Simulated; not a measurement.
# H_N in Be3N2 (P6_3/mmc), charge +2, part 2 of 2

One charge state (+2) of a hydrogen on a lattice site in Be3N2 (P6_3/mmc), run in a cell of 120 host atoms with 1 N taken out and 1 H put in.

Plane-wave PAW DFT, PBEsol and r2SCAN; relaxation and single points of a defect supercell at fixed charge in a uniform background.

So far: Set-up; Relaxation, PBEsol.

### 3. Levels and charges at this geometry

Level of this step: plane-wave PAW DFT, PBEsol; single point of a charged defect supercell on the structure relaxed with PBEsol.

The relaxed structure is kept and the sampling changed to a 2×2×2 shifted mesh. This run also reports how far each state near the gap is spread.

The sampling is now a 2×2×2 shifted mesh.

Contents of qp2.point/input.yaml:

```yaml
crystal:
  checkpoint: "../qp2.relax.run"
  host: checkpoint
total_charge: 2
basis:
  ecutwfc: 420
  xc_grid: 2
hamiltonian:
  xc: pbesol
kpoints:
  mp_grid: { grid: [2, 2, 2], shift: [0.5, 0.5, 0.5] }
scf:
  occupations: { method: fermi_dirac, width: 0.01 }
  max_iter: 100
output:
  forces: true
  eigenvalues: true
  charged_corrections:
    epsilon: [4.54, 4.54, 5.47]
    static_epsilon: [11.71, 11.71, 32.82]
    defect_position: [0.5, 0.5, 0.5]
  eigenstates: { localisation: true }
  populations: true
checkpoint:
  read: "../qp2.relax.run"
  write: "../qp2.point.run"
  compress: false
  write_wavefunctions: false
  write_every: 100000
```

Run with:

```
$ dft run input.yaml --threads 4 --pin off --max-ram 7536MiB --backend cpu --events-out ev --progress --plain --runs-dir out
```

Numbers of over 12 decimals in the logs are rounded to 6 here.

Output:

```text
[...]
crystal.checkpoint: the structure is that of <dir>, a `relax` run, at its step 6: its result, under pbesol at a charge of 2 e; 120 atoms read, 0 with a starting moment; crystal.structure_sha256 for this input is
[...]
Crystal: 120 atoms, lattice volume = 812.349 Å³
Basis set: ecut = 420 eV, 15933 PW (Γ), exchange–correlation on 144×144×144 points (8 copies of the dense FFT grid, shifted against one another)
Bands: 309, of which v1, the nominal top of the filled ones, is band 189 counted from 1 (188 counted from 0)
Symmetry: 1 space group operations
[...]
k-points: 4 of 8 (time reversal used)
[...]
iter 1 solved again at ethr=2.06e-7 eV; its pass at ethr=3.10e-3 eV (dr2=7.79e-4 eV) is discarded
[...]
SCF iter   6: F=-24458.881531 eV  HF=-24458.881531 eV  |F-HF|=2.44e-9  |Δ(HF+E_count)|=   1.11e-8  Δρ=5.66e-7  dr2=3.31e-9  ethr=1.07e-11  ⟨swp⟩=17.0  Hψ=6775  notcnv=0
SCF 1 converged in 6 iterations: F = -24458.881531 eV  dr2 = 3.31e-9
[...]
SCF converged after 6 iterations
Free energy (F): -24458.881531 eV
[...]
Internal energy: -24458.881531 eV  (E = F + TS)
E sigma→0 (E₀):  -24458.881531 eV
Fermi energy:    9.515974 eV
[...]
--- Forces (eV/Å), atoms counted from 1 ---
  atom   1  Be     0.00576121    -0.00135336     0.00120154
  atom   2  Be    -0.00376379    -0.00733960    -0.00076089
  [... 3 atoms left out ...]
  atom   6  Be     0.00064091     0.01399789    -0.01487093
  [... 35 atoms left out ...]
  atom  42  Be     0.00155233     0.00023514    -0.00156248
  [... 11 atoms left out ...]
  atom  54  N     -0.00808052    -0.00281774     0.00306183
  [... 15 atoms left out ...]
  atom  70  Be    -0.00311605    -0.00157522     0.00179330
  [... 23 atoms left out ...]
  atom  94  Be     0.00286679    -0.00223810     0.00105711
  atom  95  Be    -0.00664510    -0.00583263    -0.00188314
  [... 5 atoms left out ...]
  atom 101  Be     0.00178625    -0.01055260     0.01630321
  [... 1 atom left out ...]
  atom 103  Be    -0.00220931     0.00539625    -0.00793301
  [... 2 atoms left out ...]
  atom 106  Be     0.00005424    -0.00574278     0.00788093
  [... 5 atoms left out ...]
  atom 112  H     -0.00013063     0.00035282    -0.00456715
  [... 8 atoms left out ...]
  max |Σ_I F_I| component: 3.96e-6 eV/Å
[...]
F Makov-Payne    = n/a  (the rows are of the electrons' constant alone; dft place-levels tells what screens the charge)
[...]
--- Band table (eV) ---
[...]
[... further k-points left out ...]
--- Löwdin populations: 120 sites ---
  site symbol       q [e]
     0     Be      0.5186
     1     Be      0.5182
  [... 3 atoms left out ...]
     5     Be      0.5282
  [... 35 atoms left out ...]
    41     Be      0.5278
  [... 11 atoms left out ...]
    53      N      6.7819
  [... 15 atoms left out ...]
    69     Be      0.5281
  [... 23 atoms left out ...]
    93     Be      0.5279
    94     Be      0.5280
  [... 5 atoms left out ...]
   100     Be      0.5282
  [... 1 atom left out ...]
   102     Be      0.5244
  [... 2 atoms left out ...]
   105     Be      0.5244
  [... 5 atoms left out ...]
   111      H      1.5678
  [... 8 atoms left out ...]
  spilling = 0.048880 (of n_electrons = 378.000000)
```

Elapsed: 1.8 min, on 4 threads of Arm Neoverse V2, shared host; peak memory 4.6 GiB.

Under PBEsol at a 2×2×2 shifted mesh the largest force component on this structure is 0.08 eV/Å.

From eigenstates.tsv, first k-point; energies on the run's zero. The participation number counts the atoms that a state is spread over, of 120; bands count from 0.

```tsv
spin	band	energy (eV)	occupation	participation	largest share on	share
both	183	7.098	2.00	58.7	N49	0.03
both	184	7.176	2.00	48.3	N120	0.04
both	185	7.218	2.00	63.2	N88	0.03
both	186	7.264	2.00	59.1	N120	0.03
both	187	7.286	2.00	53.7	N88	0.03
both	188	7.555	2.00	58.9	N120	0.03
both	189	11.393	0.00	23.0	H112	0.12
both	190	11.589	0.00	16.2	H112	0.15
both	191	11.761	0.00	22.2	H112	0.13
both	192	12.221	0.00	107.7	Be11	0.01
both	193	12.249	0.00	84.8	Be15	0.02
```

Under PBEsol at the first k-point of a 2×2×2 shifted mesh, the highest filled state is spread over 59 of 120 atoms, and the lowest empty one, 3.84 eV above it, is spread over 23 of 120 atoms.

Löwdin populations of the atoms near the centre, and their excess over far atoms of the same element, which can also hold differences between inequivalent host sites (the log counts sites from 0):

```tsv
atom	distance from the centre (Å)	electrons	excess
H112	0.01	1.568	-
Be70	2.03	0.528	0.010
Be42	2.03	0.528	0.010
Be95	2.03	0.528	0.010
Be94	2.03	0.528	0.010
Be6	2.03	0.528	0.010
Be101	2.03	0.528	0.010
Be106	2.46	0.524	0.006
```

### 4. Levels and charges at this geometry, r2SCAN

r2SCAN on the same structure is run to see how far the result rests on the functional, though not on the errors that semilocal functionals share; the sampling changes too, to one point at (¼, ¼, ¼), so differences hold both changes. This run also reports how far each state near the gap is spread.

The sampling is now one point at (¼, ¼, ¼).

Contents of qp2.r2scan/input.yaml:

```yaml
crystal:
  checkpoint: "../qp2.relax.run"
  host: checkpoint
total_charge: 2
basis:
  ecutwfc: 500
  xc_grid: 2
hamiltonian:
  xc: r2scan
kpoints:
  mp_grid: { grid: [1, 1, 1], shift: [0.25, 0.25, 0.25] }
scf:
  occupations: { method: fermi_dirac, width: 0.01 }
  max_iter: 100
output:
  forces: true
  eigenvalues: true
  charged_corrections:
    epsilon: [4.54, 4.54, 5.47]
    static_epsilon: [11.71, 11.71, 32.82]
    defect_position: [0.5, 0.5, 0.5]
  eigenstates: { localisation: true }
  populations: true
  band_densities: [{ bands: [v1, v1] }, { bands: [c1, c1] }]
  write_density: true
  write_potential: true
  volumetric_format: npy
  elf: true
checkpoint:
  write: "../qp2.r2scan.run"
  compress: false
  write_wavefunctions: false
  write_every: 100000
```

Output:

```text
[...]
Crystal: 120 atoms, lattice volume = 812.349 Å³
Basis set: ecut = 500 eV, 20549 PW (Γ), exchange–correlation on 144×144×144 points (8 copies of the dense FFT grid, shifted against one another)
Bands: 309, of which v1, the nominal top of the filled ones, is band 189 counted from 1 (188 counted from 0)
Symmetry: 1 space group operations
[...]
k-points: 1
[...]
SCF iter   1: F=—  HF=-24972.995551 eV  |F-HF|=—  |Δ(HF+E_count)|=         —  Δρ=1.41e-2  dr2=2.05e0  dr2_τ=1.05e1  ethr=1.77e-3  ⟨swp⟩=7.0  Hψ=1755  notcnv=0  defer=89
[...]
SCF iter   8: F=-24980.007659 eV  HF=-24980.007659 eV  |F-HF|=1.92e-8  |Δ(HF+E_count)|=   2.03e-7  Δρ=3.60e-6  dr2=8.05e-8  dr2_τ=1.21e-8  ethr=2.65e-11  ⟨swp⟩=24.0  Hψ=3061  notcnv=0
SCF 1 converged in 8 iterations: F = -24980.007659 eV  dr2 = 8.05e-8
[...]
SCF converged after 8 iterations
Free energy (F): -24980.007659 eV
[...]
atom 112  H      0.00190428     0.00092177    -0.00529310
[...]
max |Σ_I F_I| component: 2.88e-3 eV/Å
[...]
--- Band table (eV) ---
[...]
--- Löwdin populations: 120 sites ---
  site symbol       q [e]
     0     Be      0.5026
     1     Be      0.5022
[...]
5     Be      0.5094
[...]
41     Be      0.5104
[...]
53      N      6.8364
[...]
69     Be      0.5107
[...]
93     Be      0.5105
    94     Be      0.5107
  [... 5 atoms left out ...]
   100     Be      0.5094
  [... 1 atom left out ...]
   102     Be      0.5060
  [... 2 atoms left out ...]
   105     Be      0.5060
  [... 5 atoms left out ...]
   111      H      1.6078
  [... 8 atoms left out ...]
  spilling = 0.045458 (of n_electrons = 378.000000)
--- Band densities, each state counted as filled ---
  window                                       electrons  max residual (eV)  cut levels
  bands: [v1, v1]                               2.000000             1.4e-9           0
  bands: [c1, c1]                               2.000000             3.2e-4           0
[key lines of the parts left out:]
Fermi energy:    9.677853 eV
```

The job ended after 40 s (4 threads; peak memory 2.1 GiB; 2.6 min of CPU time).

Under r2SCAN at one point at (¼, ¼, ¼) the largest force component on this structure is 0.07 eV/Å.

Under r2SCAN at one point at (¼, ¼, ¼), the highest filled state is spread over 60 of 120 atoms, and the lowest empty one, 4.53 eV above it, is spread over 20 of 120 atoms.

Smooth density of the highest filled band in the ac plane at fractional y = 0.500, through the centre, with atoms of Be and N and H within 0.45 Å of it.

Ten steps, logarithmic in the rise over the least value, from '_' (-0.01 × 1e-2 Å⁻³) to '@' (3.92 × 1e-2 Å⁻³), each cell a mean:
```
**%%**==........____..==**##++##**--..........__::==##%%
::====::......______..::----::----::..__________..::==--
__......____..________....____......______________......
__::----::::--::..____________..::::....::..____________
..==**##******++::__..........--==**====++--..____..::::
::**##@@@@@@@@**--__....::::..==**%%%%%%##++::__..::----
::++##%%##%%%%++::__....::::..==**##**####==::__....::--
..--==++--==++--..____......__::====::--==--..____......
__..::::....::....______..____..::::....::::..__________
..__..______________......____..::::::..::::..____..::::
::----..__....____........____..::::::........__..--==++
****==::__......__..::::....__....::::..__....__..--**##
++**==::__........::::::....__..........__....__..--==++
::----..____........::::..______......____________......
........____..::::..::::....____..______......____....__
____________::----..::--::..__....______::----..::--::..
..::....____::++**--++++==::........__..--++##==****++--
::--::....__--**%%%%%%##++--..::::......==##@@@@@@%%##==
::--::..____::++##++##**++--..::....__..==##%%##@@%%**==
......______..----..--==--..__......____::==++::++++==::
______________....__......______________......__..::..__
__::::..____________..::::..__::::..____________..::::..
--**++--____......__::==++++--++==::______....__::==++++
%%@@##==..........__::++##%%##%%**--..........__::++%%@@
```
Columns run along a (9.8 Å), rows up along c (9.7 Å). Atoms in or near the plane, at fractional coordinates: Be at (0.33, 0.08), Be at (0.16, 0.58), Be at (0.17, 0.92), Be at (0.31, 0.42), Be at (0.00, 0.25), Be at (0.00, 0.75), N at (0.00, 0.00), N at (0.00, 0.50), N at (0.33, 0.25), N at (0.17, 0.75), Be at (0.84, 0.08), Be at (0.69, 0.58), Be at (0.67, 0.92), Be at (0.84, 0.42) and more.

From the caveats of place-levels on the PBEsol run of this state at a 2×2×2 shifted mesh, each cut to its opening words:

- charge +2: it parts from the run at its places by a charge that spreads by about 2.5 Å along one vector (1.5 Å or more is wide), by its potential at epsilon [4.54, 4.54, [...]
- charge +2: its alignment with the host at atomic sites is doubtful: the mean over the far sites moves by +0.0528 eV from their farther parts to their nearer, more than [...]

### 5. Summary of results

```yaml
charge: +2
total_moment: none, the run has no spin polarisation
energy_gained_in_the_first_finished_relaxation_of_this_state_as_set_up: 5.04 eV, from the randomly displaced start
largest_displacement_from_the_ideal_sites_pbesol: 0.23 Å
neighbours_of_h112_pbesol: Be 2.02, Be 2.02, Be 2.03, Be 2.04, Be 2.04, Be 2.04 Å
move_of_h112_off_its_site: 0.01 Å
highest_filled_state_at_the_first_k_point_pbesol_2x2x2_shifted_mesh: spread over 59 of 120 atoms
lowest_empty_state_at_the_first_k_point_pbesol_2x2x2_shifted_mesh: 3.84 eV above it, spread over 23 of 120 atoms
highest_filled_state_at_the_first_k_point_r2scan_one_point_at: spread over 60 of 120 atoms
lowest_empty_state_at_the_first_k_point_r2scan_one_point_at: 4.53 eV above it, spread over 20 of 120 atoms
```

**Reading.** At charge +2 the cell relaxes by 5.04 eV from its start (a figure that depends in part on that start) in its first finished relaxation; after the last one (PBEsol) atoms stand up to 0.23 Å from the ideal sites; at the first k-point (PBEsol, 2×2×2 shifted mesh) the highest filled state is spread over 59 of 120 atoms and the lowest empty one lies 3.84 eV above it. place-levels (PBEsol) holds charge +2 at 0 μB, and puts (+3/+2) at 0.00 eV (with band filling) and (+2/+1) at 2.56 eV (no change of the lowest state) above the valence top, with a gap of 3.25 eV. The energy fell by 5.043 eV from the randomly displaced start; against the sites as typed, Be6 ends farthest off, by 0.23 Å, once the mean shift is taken out. Against a neutral run at the same places, place-levels reads the difference in charge as wide (2.54 Å where it is widest against the cell, wide from 1.47 Å); the carrier so read can be that of either run. What this leaves open (PBEsol results): PBEsol makes the gap too small and tends to spread out bound carriers.

[Logs are printed without paths, hosts, clocks, repeated set-up lines and the standing remarks that a program may print on its own settings, such as how far it seeks lower states.]

[Hosts, paths, dates, database ids (printed as entryN), source tags and the programs' standing remarks are cut or masked in the printed files.]

[A defect's name tells the site on which it was built; relaxed atoms can leave that site.]

[For some hosts the program warned that the k-mesh of the response run may be too coarse for force constants and the static dielectric constant; such warnings are not shown here.]
